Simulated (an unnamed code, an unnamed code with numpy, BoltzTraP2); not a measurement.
# AlP: band edges, effective masses and transport, part 3 of 3

Wanted: the gap, valleys, effective masses and constant-relaxation-time transport of AlP.

unnamed code; DFT LDA, scalar-relativistic, plane waves, PAW.

So far. Step 5 (Bands over the whole zone): The path shows an indirect gap of 1.79 eV (valence top at Γ, conduction bottom at M). The least direct gap is 2.34 eV. Step 8 (Effective masses): The refined gap is 1.786 eV, 41 meV under the value on the ground-state mesh, which misses an extremum.

### Step 9. Boltzmann transport at constant relaxation time

The bands are interpolated by star functions and summed on a fine mesh. With rigid bands and one relaxation time τ, the Seebeck coefficient is free of τ and the conductivities scale with it.

This step: DFT LDA, scalar-relativistic, plane waves, PAW (unnamed code with numpy post-processing).

This step gave:

```yaml
hole_density_of_states_mass_at_300_k: 1.59 m_e, all valleys
electron_density_of_states_mass_at_300_k: 1.23 m_e, all valleys; rough where light
gap_used: 1.786 eV
```

Rigid bands, constant relaxation time; rows that the mesh does not resolve are left out; y agrees with x. Transport, by row, the first 40 of 48 rows:

| T (K) | doping (cm^-3, + holes) | mu - E_VBM (eV) | S x (uV/K) | S z (uV/K) | sigma/tau x (1/(Ω m s)) | sigma/tau z (1/(Ω m s)) | kappa_e/tau x (W/(m K s)) | kappa_e/tau z (W/(m K s)) | S² sigma/tau x (W/(m K² s)) | S² sigma/tau z (W/(m K² s)) | R_H, B along z (cm³/C) | Lorenz number (1e-8 V²/K²) | conductivity mass (m_e) | minority/majority carriers | mean S with tau ~ 1/DOS (uV/K) |
| --- | --- | --- | --- | --- | --- | --- | --- | --- | --- | --- | --- | --- | --- | --- | --- |
| 300 | -1.00e21 | 2.014 | -59.8 | -59.4 | 1.01e20 | 4.26e19 | 6.77e14 | 2.81e14 | 3.61e11 | 1.50e11 | -0.00251 | 2.23 | 0.346 | 7.50e-36 | -38 |
| 300 | -3.00e20 | 1.91 | -97.6 | -135.2 | 3.32e19 | 1.05e19 | 2.43e14 | 8.00e13 | 3.16e11 | 1.92e11 | -0.00847 | 2.45 | 0.33 | 1.40e-33 | -33.9 |
| 300 | -1.00e20 | 1.84 | -151.3 | -172.3 | 1.09e19 | 2.80e18 | 7.40e13 | 2.47e13 | 2.49e11 | 8.32e10 | -0.0268 | 2.34 | 0.344 | 6.20e-32 | -102.5 |
| 300 | -3.00e19 | 1.79 | -239.1 | -247.2 | 3.17e18 | 8.13e17 | 2.02e13 | 6.61e12 | 1.81e11 | 4.97e10 | -0.0932 | 2.19 | 0.354 | 1.40e-30 | -190.1 |
| 300 | -1.00e19 | 1.756 | -329.1 | -333.6 | 1.05e18 | 2.70e17 | 6.51e12 | 2.11e12 | 1.13e11 | 3.01e10 | -0.283 | 2.13 | 0.358 | 1.60e-29 | -279.1 |
| 300 | -3.00e18 | 1.724 | -431.3 | -434.5 | 3.13e17 | 8.11e16 | 1.93e12 | 6.22e11 | 5.81e10 | 1.53e10 | -0.947 | 2.11 | 0.359 | 1.90e-28 | -380.7 |
| 300 | -1.00e18 | 1.694 | -525.5 | -528.4 | 1.04e17 | 2.70e16 | 6.40e11 | 2.06e11 | 2.87e10 | 7.55e9 | -2.84 | 2.11 | 0.359 | 1.70e-27 | -474.8 |
| 300 | -1.00e17 | 1.635 | -723.7 | -726.5 | 1.04e16 | 2.70e15 | 6.39e10 | 2.06e10 | 5.45e9 | 1.43e9 | -28.5 | 2.1 | 0.36 | 1.70e-25 | -672.9 |
| 300 | 1.00e17 | 0.1608 | 745.5 | 750.2 | 3.17e15 | 2.12e15 | 1.74e10 | 1.35e10 | 1.76e9 | 1.19e9 | 116 | 1.9 | 0.998 | 1.70e-25 | 699.6 |
| 300 | 1.00e18 | 0.1011 | 547.1 | 552 | 3.17e16 | 2.12e16 | 1.74e11 | 1.35e11 | 9.50e9 | 6.46e9 | 11.5 | 1.9 | 0.998 | 1.70e-27 | 501.4 |
| 300 | 3.00e18 | 0.0723 | 452.7 | 457.8 | 9.53e16 | 6.36e16 | 5.23e11 | 4.07e11 | 1.95e10 | 1.33e10 | 3.84 | 1.91 | 0.998 | 1.90e-28 | 407.1 |
| 300 | 1.00e19 | 0.0398 | 349.8 | 355.7 | 3.18e17 | 2.12e17 | 1.76e12 | 1.37e12 | 3.89e10 | 2.68e10 | 1.14 | 1.92 | 0.997 | 1.60e-29 | 304.7 |
| 300 | 3.00e19 | 0.0076 | 257.6 | 265.6 | 9.55e17 | 6.35e17 | 5.40e12 | 4.18e12 | 6.34e10 | 4.48e10 | 0.369 | 1.96 | 0.997 | 1.50e-30 | 213.9 |
| 300 | 1.00e20 | -0.0365 | 163.7 | 176.7 | 3.16e18 | 2.13e18 | 1.91e13 | 1.47e13 | 8.46e10 | 6.65e10 | 0.102 | 2.09 | 1 | 8.40e-32 | 123.5 |
| 300 | 3.00e20 | -0.0978 | 97.4 | 114.4 | 9.07e18 | 6.73e18 | 6.15e13 | 4.85e13 | 8.60e10 | 8.81e10 | 0.0281 | 2.3 | 1.02 | 2.60e-33 | 62.9 |
| 300 | 1.00e21 | -0.2149 | 56.3 | 63.6 | 2.91e19 | 2.66e19 | 2.06e14 | 1.87e14 | 9.22e10 | 1.07e11 | 0.00717 | 2.36 | 0.998 | 8.50e-36 | 36 |
| 600 | -1.00e21 | 2.001 | -105 | -114.8 | 9.80e19 | 4.11e19 | 1.23e15 | 5.14e14 | 1.08e12 | 5.41e11 | -0.0026 | 2.1 | 0.357 | 2.30e-18 | -62.4 |
| 600 | -3.00e20 | 1.879 | -174 | -202.2 | 3.15e19 | 1.14e19 | 4.08e14 | 1.45e14 | 9.53e11 | 4.65e11 | -0.00859 | 2.16 | 0.341 | 7.80e-17 | -100.1 |
| 600 | -1.00e20 | 1.798 | -250.5 | -284.7 | 1.06e19 | 3.46e18 | 1.39e14 | 4.89e13 | 6.67e11 | 2.81e11 | -0.0262 | 2.21 | 0.342 | 1.10e-15 | -174 |
| 600 | -3.00e19 | 1.725 | -346.8 | -381.1 | 3.19e18 | 1.00e18 | 4.16e13 | 1.48e13 | 3.83e11 | 1.45e11 | -0.0882 | 2.21 | 0.344 | 1.50e-14 | -270.5 |
| 600 | -1.00e19 | 1.665 | -439.2 | -473.3 | 1.06e18 | 3.30e17 | 1.38e13 | 4.94e12 | 2.05e11 | 7.38e10 | -0.266 | 2.21 | 0.345 | 1.50e-13 | -363 |
| 600 | -3.00e18 | 1.602 | -542.2 | -576.1 | 3.18e17 | 9.85e16 | 4.14e12 | 1.48e12 | 9.36e10 | 3.27e10 | -0.887 | 2.21 | 0.345 | 1.70e-12 | -466 |
| 600 | -1.00e18 | 1.545 | -636.6 | -670.5 | 1.06e17 | 3.28e16 | 1.38e12 | 4.95e11 | 4.30e10 | 1.47e10 | -2.66 | 2.21 | 0.345 | 1.50e-11 | -560.5 |
| 600 | -1.00e17 | 1.426 | -835 | -868.8 | 1.06e16 | 3.28e15 | 1.38e11 | 4.95e10 | 7.39e9 | 2.47e9 | -26.6 | 2.21 | 0.345 | 1.50e-9 | -758.8 |
| 600 | 1.00e17 | 0.3758 | 842.4 | 863.4 | 3.06e15 | 2.29e15 | 3.65e10 | 3.10e10 | 2.17e9 | 1.71e9 | 93 | 2.06 | 1.01 | 1.50e-9 | 788.9 |
| 600 | 1.00e18 | 0.2567 | 644 | 665 | 3.06e16 | 2.29e16 | 3.65e11 | 3.10e11 | 1.27e10 | 1.01e10 | 9.3 | 2.06 | 1.01 | 1.50e-11 | 590.6 |
| 600 | 3.00e18 | 0.1996 | 549.5 | 570.5 | 9.18e16 | 6.87e16 | 1.10e12 | 9.29e11 | 2.77e10 | 2.24e10 | 3.1 | 2.06 | 1.01 | 1.70e-12 | 496.1 |
| 600 | 1.00e19 | 0.1365 | 446.2 | 467.3 | 3.06e17 | 2.29e17 | 3.66e12 | 3.10e12 | 6.09e10 | 5.01e10 | 0.925 | 2.07 | 1.01 | 1.50e-13 | 393 |
| 600 | 3.00e19 | 0.0772 | 353 | 374.3 | 9.15e17 | 6.90e17 | 1.10e13 | 9.34e12 | 1.14e11 | 9.67e10 | 0.304 | 2.08 | 1.01 | 1.60e-14 | 300.2 |
| 600 | 1.00e20 | 0.0064 | 254.3 | 275.8 | 3.03e18 | 2.33e18 | 3.74e13 | 3.16e13 | 1.96e11 | 1.78e11 | 0.0878 | 2.11 | 1.01 | 1.20e-15 | 203 |
| 600 | 3.00e20 | -0.0733 | 173.3 | 193.3 | 8.93e18 | 7.29e18 | 1.15e14 | 9.77e13 | 2.68e11 | 2.73e11 | 0.0268 | 2.17 | 1.01 | 8.50e-17 | 126 |
| 600 | 1.00e21 | -0.2032 | 103.5 | 114.5 | 2.91e19 | 2.70e19 | 3.86e14 | 3.53e14 | 3.12e11 | 3.54e11 | 0.00725 | 2.2 | 0.993 | 2.10e-18 | 69.1 |
| 900 | -1.00e21 | 1.978 | -141.7 | -156.4 | 9.46e19 | 4.04e19 | 1.66e15 | 7.42e14 | 1.90e12 | 9.88e11 | -0.00273 | 1.97 | 0.368 | 2.30e-12 | -90.4 |
| 900 | -3.00e20 | 1.835 | -225.5 | -249.2 | 2.99e19 | 1.17e19 | 5.28e14 | 2.11e14 | 1.52e12 | 7.25e11 | -0.00886 | 1.97 | 0.355 | 4.80e-11 | -152.9 |
| 900 | -1.00e20 | 1.733 | -311.5 | -339.5 | 1.01e19 | 3.76e18 | 1.80e14 | 6.98e13 | 9.83e11 | 4.34e11 | -0.0266 | 1.99 | 0.352 | 5.40e-10 | -233.1 |
| 900 | -3.00e19 | 1.633 | -411.7 | -441.2 | 3.05e18 | 1.11e18 | 5.45e13 | 2.09e13 | 5.17e11 | 2.16e11 | -0.0887 | 2 | 0.351 | 6.60e-9 | -331.6 |
| 900 | -1.00e19 | 1.546 | -505.3 | -535.3 | 1.02e18 | 3.68e17 | 1.82e13 | 6.98e12 | 2.60e11 | 1.06e11 | -0.266 | 2 | 0.351 | 6.10e-8 | -424.8 |
| 900 | -3.00e18 | 1.452 | -608.6 | -638.8 | 3.06e17 | 1.10e17 | 5.46e12 | 2.10e12 | 1.13e11 | 4.50e10 | -0.887 | 2 | 0.351 | 6.80e-7 | -528 |
| 900 | -1.00e18 | 1.367 | -703.2 | -733.4 | 1.02e17 | 3.68e16 | 1.82e12 | 6.99e11 | 5.04e10 | 1.98e10 | -2.66 | 2.01 | 0.351 | 6.10e-6 | -622.6 |
| 900 | -1.00e17 | 1.188 | -901.1 | -930.7 | 1.02e16 | 3.68e15 | 1.92e11 | 7.84e10 | 8.28e9 | 3.19e9 | -26.6 | 2.13 | 0.351 | 6.10e-4 | -820.4 |

Mean of the diagonal. Seebeck coefficient against p-type doping:

| p-type doping (cm^-3) | 300 K (μV/K) | 600 K (μV/K) | 900 K (μV/K) |
| --- | --- | --- | --- |
| 1.0e17 | 747 | 849 | 907 |
| 1.0e18 | 549 | 651 | 712 |
| 3.0e18 | 454 | 556 | 618 |
| 1.0e19 | 352 | 453 | 514 |
| 3.0e19 | 260 | 360 | 420 |
| 1.0e20 | 168 | 262 | 319 |
| 3.0e20 | 103 | 180 | 232 |
| 1.0e21 | 58.7 | 107 | 146 |

The density of states has structure finer than the step of the table below, so its rows give means over 0.2 eV, whole bins alone (the curve runs from -1.5 to 3.28 eV). Peaks (eV: height): -1.28: 4.80, 3.00: 3.16.

The density of states by energy, zero at the valence-band maximum; means over each step:

energy (eV), density of states (states/eV/cell) and a bar:
```
     -1.4       3.93 ##############################
     -1.2       3.75 #############################
     -1.0       2.82 ######################
     -0.8       1.96 ###############
     -0.6       1.38 ###########
     -0.4       0.95 #######
     -0.2       0.58 ####
      0.0       0.11 #
      0.2       0.00 
      0.4       0.00 
      0.6       0.00 
      0.8       0.00 
      1.0       0.00 
      1.2       0.00 
      1.4       0.00 
      1.6       0.00 
      1.8       0.09 #
      2.0       0.65 #####
      2.2       1.07 ########
      2.4       1.44 ###########
      2.6       1.87 ##############
      2.8       2.41 ##################
      3.0       2.70 #####################
```

Settings: bands on 18×18×10 points, 1430 star functions (5 a point), sums on 108×108×55; no shift of the gap.

The thermal density-of-states mass of electrons, 1.2 mₑ, differs from 1.1 mₑ from the curvature and the valley count: higher valleys or non-parabolic bands add states within kT.

### Step 10. BoltzTraP2

BoltzTraP2 reads the same dense bands, as an independent check.

This step: DFT LDA, scalar-relativistic, plane waves, PAW; rigid bands, constant relaxation time (BoltzTraP2 26.3.1).

Command:

```bash
btp2 -vv -n 2 interpolate -m 5 -e -0.1 -E 0.1 boltztrap.boltztrap
btp2 -vv -n 2 integrate interpolation.bt2 250:800:250
```

Numbers of over 12 decimals in the logs are rounded to 6 here.

The log of the run:

```text
[... loader messages cut ...]
INFO    │ successfully loaded a VASP calculation
INFO    │ Fermi energy: 0.220644
INFO    │ Number of independent second-order linear response tensors: 2
INFO    │ Nvalence (before BANDANA) = 16.0
INFO    │ BANDANA output
INFO    │ 3 -0.017951 0.153747 True
INFO    │ 4 0.031802 0.168684 True
INFO    │ 5 0.056470 0.183267 True
INFO    │ 6 0.089093 0.187835 True
INFO    │ 7 0.094311 0.187835 True
INFO    │ 8 0.253454 0.327887 True
INFO    │ 9 0.264883 0.410670 True
INFO    │ 10 0.304162 0.412521 True
INFO    │ 11 0.304162 0.418687 True
INFO    │ Nvalence (after BANDANA chops off low and high lying bands) = 10.0
INFO    │ there are 222 irreducible k points in the input
INFO    │ 1110 irreducible k points have been requested
INFO    │ 24 unique rotations
INFO    │ 26640 total k points in the sphere
INFO    │ 1352 irreducible k points have been generated
INFO    │ the interpolation took 0.243 s
INFO    │ about to save the results to <dir>
INFO    │ saving the results took 0.0852 s
INFO    │ successfully loaded a BT2 calculation
INFO    │ Fermi energy: 0.220644
INFO    │ sucessfully loaded interpolation.bt2
INFO    │ rebuilding the bands took 0.687 s
INFO    │ computing the DOS took 0.376 s
INFO    │ smoothing the DOS took 0.000681 s
INFO    │ Temperatures: [250. 500. 750.]
INFO    │ Fermi level from DFT: 0.220644
INFO    │ Refined Fermi level: 0.220511
INFO    │ Intrinsic chemical potential for each T: [0.22051129 0.22051129 0.22051129]
INFO    │ Chemical potentials: [0.00444211 0.00483784 0.00523357 0.0056293  0.00602503 0.00642076
INFO    │  ...
INFO    │ computing the FD moments took 0.396 s
INFO    │ trace output file: interpolation.trace
INFO    │ conductivity/seebeck output file: interpolation.condtens
INFO    │ Hall coefficient output file: interpolation.halltens
INFO    │ JSON output file: interpolation.btj
```

Run time: 6.2 s. Hardware: 2 threads of Intel Xeon Platinum 8375C at 2.90GHz (Ice Lake), shared host; peak memory 0.45 GiB.

Resolved: 1.6 or more steps of the interpolation mesh to the thermal or Fermi wavevector, and some 400 points in the thermal shell; interpolated between the rows of .condtens and .halltens to the stated doping; y agrees with x. Transport, by row:

```
T (K)  doping (cm^-3, + holes)  mu - E_VBM (eV)  S x (uV/K)  S z (uV/K)  sigma/tau x (1/(Ω m s))  sigma/tau z (1/(Ω m s))  kappa_e/tau x (W/(m K s))  kappa_e/tau z (W/(m K s))  R_H xyz, B along z (cm³/C)  resolved by the mesh
  250                 -1.00e21            2.014       -53.7         -44                  8.77e19                  4.00e19                    6.13e14                    2.51e14                    -0.00308                    no
  250                 -3.00e20            1.913         -75        -125                  3.78e19                  1.04e19                    1.87e14                    6.67e13                    -0.00719                    no
  250                 -1.00e20            1.844      -142.5      -142.6                  1.00e19                  2.76e18                    6.67e13                    1.94e13                     -0.0301                    no
  250                 -3.00e19            1.798      -202.4      -219.6                  3.16e18                  7.95e17                    1.86e13                    4.83e12                     -0.0935                    no
  250                 -1.00e19            1.768      -291.5      -307.3                  1.08e18                  2.62e17                    5.59e12                    1.51e12                      -0.272                    no
  250                 -1.00e18            1.715      -490.1      -503.1                  1.07e17                  2.59e16                    5.22e11                    1.45e11                       -2.73                    no
  250                  1.00e18           0.0788         529       523.1                  3.13e16                  2.12e16                    1.34e11                    1.11e11                        11.6                   yes
  250                  1.00e19           0.0272       330.3         328                  3.17e17                  2.11e17                    1.38e12                    1.12e12                        1.16                   yes
  250                  3.00e19         -8.00e-4       235.9       240.2                  9.65e17                  6.30e17                    4.41e12                    3.42e12                       0.382                   yes
  250                  1.00e20          -0.0411         143       154.8                  3.18e18                  2.12e18                    1.66e13                    1.20e13                       0.106                    no
  250                  3.00e20             -0.1        81.5          98                  9.15e18                  6.68e18                    5.19e13                    4.06e13                      0.0281                    no
  250                  1.00e21          -0.2155        45.3          50                  2.92e19                  2.54e19                    1.71e14                    1.62e14                     0.00729                   yes
  500                 -1.00e21            2.006       -96.3       -98.7                  9.58e19                  4.07e19                    1.09e15                    4.49e14                    -0.00269                    no
  500                 -3.00e20            1.891      -147.9      -180.5                  3.25e19                  1.13e19                    3.54e14                    1.23e14                    -0.00837                    no
  500                 -1.00e20            1.815      -224.5      -256.9                  1.08e19                  3.33e18                    1.17e14                    4.17e13                     -0.0262                    no
  500                 -3.00e19            1.751      -317.3      -349.6                  3.21e18                  9.51e17                    3.55e13                    1.24e13                     -0.0888                    no
  500                 -1.00e19              1.7      -408.4      -440.7                  1.07e18                  3.12e17                    1.18e13                    4.12e12                      -0.267                    no
  500                 -1.00e18            1.599      -605.1      -637.4                  1.07e17                  3.10e16                    1.18e12                    4.09e11                       -2.67                    no
  500                  1.00e18           0.2018       617.5       635.2                  3.09e16                  2.24e16                    2.99e11                    2.51e11                        9.76                   yes
  500                  1.00e19           0.1013       419.8       437.9                  3.09e17                  2.24e17                    3.02e12                    2.53e12                        0.97                   yes
  500                  3.00e19           0.0511       326.8       345.5                  9.27e17                  6.74e17                    9.15e12                    7.63e12                       0.319                   yes
  500                  1.00e20          -0.0104         229       248.9                  3.06e18                  2.28e18                    3.13e13                    2.59e13                      0.0912                   yes
  500                  3.00e20          -0.0831       151.3       170.2                  8.98e18                  7.16e18                    9.71e13                    8.14e13                      0.0272                   yes
  500                  1.00e21          -0.2077        87.9        99.9                  2.90e19                  2.66e19                    3.30e14                    3.03e14                     0.00728                   yes
  750                 -1.00e21             1.99      -126.5      -137.3                  9.57e19                  4.04e19                    1.46e15                    6.33e14                    -0.00269                    no
  750                 -3.00e20            1.859      -201.2      -226.1                  3.06e19                  1.16e19                    4.76e14                    1.79e14                    -0.00871                    no
  750                 -1.00e20            1.768      -284.2      -314.1                  1.04e19                  3.67e18                    1.61e14                    5.94e13                     -0.0262                   yes
  750                 -3.00e19            1.682      -382.9      -414.4                  3.13e18                  1.07e18                    4.87e13                    1.78e13                     -0.0878                   yes
  750                 -1.00e19            1.608      -475.9        -508                  1.04e18                  3.55e17                    1.63e13                    5.94e12                      -0.264                   yes
  750                 -1.00e18            1.458      -673.6      -705.8                  1.04e17                  3.54e16                    1.62e12                    5.91e11                       -2.64                   yes
  750                  1.00e18            0.344       677.8         699                  3.02e16                  2.40e16                    4.50e11                    3.88e11                        8.69                   yes
  750                  1.00e19           0.1943       479.9       501.1                  3.01e17                  2.40e17                    4.52e12                    3.90e12                       0.865                   yes
  750                  3.00e19           0.1211       386.3       407.5                  9.03e17                  7.22e17                    1.36e13                    1.17e13                       0.286                   yes
  750                  1.00e20            0.036       286.3         307                  2.99e18                  2.43e18                    4.57e13                    3.95e13                      0.0837                   yes
  750                  3.00e20           -0.055       201.5       220.1                  8.87e18                  7.53e18                    1.39e14                    1.21e14                      0.0263                   yes
  750                  1.00e21          -0.1938       123.4       134.9                  2.90e19                  2.71e19                    4.70e14                    4.29e14                     0.00731                   yes
```

### Step 11. What came out

```json
{
  "gap": "1.786 eV, indirect",
  "valence-band maximum": "Γ",
  "conduction-band minimum": "M",
  "electron masses (mₑ)": "0.132, 1.02, 1.02",
  "electron valleys": "3",
  "hole masses along [100], from the top branch down (mₑ)": "1.65, 0.18",
  "hole masses along [001], from the top branch down (mₑ)": "1.31, 1.31",
  "Seebeck coefficient at 300 K, n-type 1e19 cm⁻³ (x, y, z)": "-329, -329, -334 µV/K",
  "Seebeck coefficient at 300 K, p-type 1e19 cm⁻³ (x, y, z)": "350, 350, 356 µV/K"
}
```

AlP has an indirect gap of 1.79 eV at this level, from Γ to M, with conductivity masses of 0.31 mₑ (from the curvature) for electrons and 1.00 mₑ (thermal average) for holes. The conduction valley is strongly anisotropic: its heaviest mass is 7.7 times its lightest. A second conduction valley lies only 0.249 eV higher and fills at high doping or temperature. The valence top is 2-fold degenerate, so holes have several branches whose masses depend on direction. At 1e20 cm⁻³ and 300 K the power factor over τ is larger for electrons, by a factor of 2.5; equal relaxation times are assumed, which favours heavy bands. Between 1e17 and 1e18 cm⁻³ the Seebeck coefficient of holes falls by 198 µV/K, the (k/e) ln 10 = 198 µV/K a decade of a non-degenerate gas. The Lorenz number goes from 1.90 there (1.86 for one parabolic band at constant τ) to 2.36 at 1e21 cm⁻³, near the degenerate limit of 2.44, in 1e-8 V²/K². Semilocal functionals usually give gaps that are too small, and light masses that are too light along with them.

[Launcher and loader lines and one remark on files are left out of these logs.]

[Logs are printed without paths, hosts, clocks, repeated set-up lines and the standing remarks that a program may print on its own settings, such as how far it seeks lower states.]

[Hosts, paths, dates, database ids (printed as entryN), source tags and the programs' standing remarks are cut or masked in the printed files.]
